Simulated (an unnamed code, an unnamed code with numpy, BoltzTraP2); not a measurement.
## AlN: |S| of holes against n = N_ionised, fitted and tested on a withheld row

The database entry behind the starting cell differs from later determinations by our own check (inner coordinate u about 0.002 short), so it need not match the best structure at ambient conditions.

System: AlN, 2 Al and 2 N in the cell, space group P6_3mc. Cell as run: a = 3.113, b = 3.113, c = 4.981 Å, angles 90.0, 90.0, 120.0°, 4 atoms. From the study “AlN: polar coupling, polarons and model mobilities”.

Method: DFT LDA, scalar-relativistic, plane waves, PAW (unnamed code). Settings shared by all rows: cutoff 420 eV. The relaxation-time mobilities include in-scattering, computed again from the inputs after a first pass without it. The continuum model cannot tell whether a carrier traps itself on a few atoms, as holes do in many halides and oxides. Two models stand side by side: the polaron model dresses the carrier and counts polar modes alone, while the relaxation-time model keeps the bare mass and adds acoustic and impurity scattering, so their mobilities need not agree. Hellwarth's formula also reads low where kT is well under the phonon energy, by about 3kT/2ħω. These are closed-form models on parabolic, isotropic bands, good for trends.

Parabolic valleys; elastic rates added, polar scattering with in-scattering (Rode's ladder).

The table, with one value held back:

```
n = N_ionised (cm⁻³)  |S| of holes (μV/K)
            1.000e15                 1070
            1.000e16                  874
            1.000e17                  685
            1.000e18                  504
            1.000e19                    ?
            1.000e20                  122
```

**Question.** Fit the rows given and predict the |S| of holes at n = N_ionised = 1.000e19 cm⁻³.

**Law.** For a non-degenerate semiconductor the Seebeck coefficient moves by (k/e) ln 10 = 198 μV/K for each decade of carriers, a straight line in log10 n. Only rows with |S| over 200 μV/K (a picked bound, near the onset of degeneracy) and past any maximum of |S| are used. In symbols, S = c0 + c1 log10 n, with |S| of holes in μV/K.

**Fit.** Least squares on 4 rows: the means are 16.5 for log10 n and 783.25 for the value; the sums about the means are Sxx = 5 and Sxy = -943.5. So c1 = Sxy/Sxx = -188.7 and c0 = 783.25 − c1 × 16.5 = 3896.8.

```
n = N_ionised (cm⁻³)  log10 n  computed     fit  computed − fit
            1.000e15       15      1070  1066.3             3.7
            1.000e16       16       874   877.6            -3.6
            1.000e17       17       685   688.9            -3.9
            1.000e18       18       504   500.2             3.8
```

The slope is -189 μV/K a decade, 95 % of the non-degenerate 198.

**Prediction.** At n = N_ionised = 1.000e19 cm⁻³, log10 n = 19, so the law predicts 311.5 μV/K. The computed value is 312 μV/K, within one unit of its last digit of the prediction. The row lies beyond the fitted rows, so this is an extrapolation. The miss is of the size of the rounding of the printed values.

Wall times in the study that this comes from, which may hold more runs than are used here (LDA, AlN, 4 atoms), all on 4 threads of Arm Neoverse V1, shared host:

| program | run | k-mesh | cutoff | dense mesh | runs | wall time |
| --- | --- | --- | --- | --- | --- | --- |
| unnamed code | SCF | 6×6×4 | 420 eV | – | 2 | 0.43 to 0.49 s each |
| unnamed code | relaxation of atoms | 9×9×6 | 420 eV | – | 1 | 3.3 s |
| unnamed code | SCF, dense-mesh levels and bands, from a saved state | 9×9×6 | 420 eV | 24×24×12 | 1 | 5.9 s |
| unnamed code | SCF and states at listed k-points, from a saved state | 9×9×6 | 420 eV | – | 2 | 1.2 to 3.4 s each |
| BoltzTraP2 | BoltzTraP2 interpolation and integration | – | – | 24×24×12 | 1 | 10 s |
| unnamed code | relaxation of atoms and states at listed k-points | 6×6×4 | 420 eV | – | 6 | 1.4 to 2.8 s each |
| unnamed code | DFPT phonons | 9×9×6 | 420 eV | – | 1 | 25 s |

[Launcher and loader lines and one remark on files are left out of these logs.]

[Logs are printed without paths, hosts, clocks, repeated set-up lines and the standing remarks that a program may print on its own settings, such as how far it seeks lower states.]

[Hosts, paths, dates, database ids (printed as entryN), source tags and the programs' standing remarks are cut or masked in the printed files.]
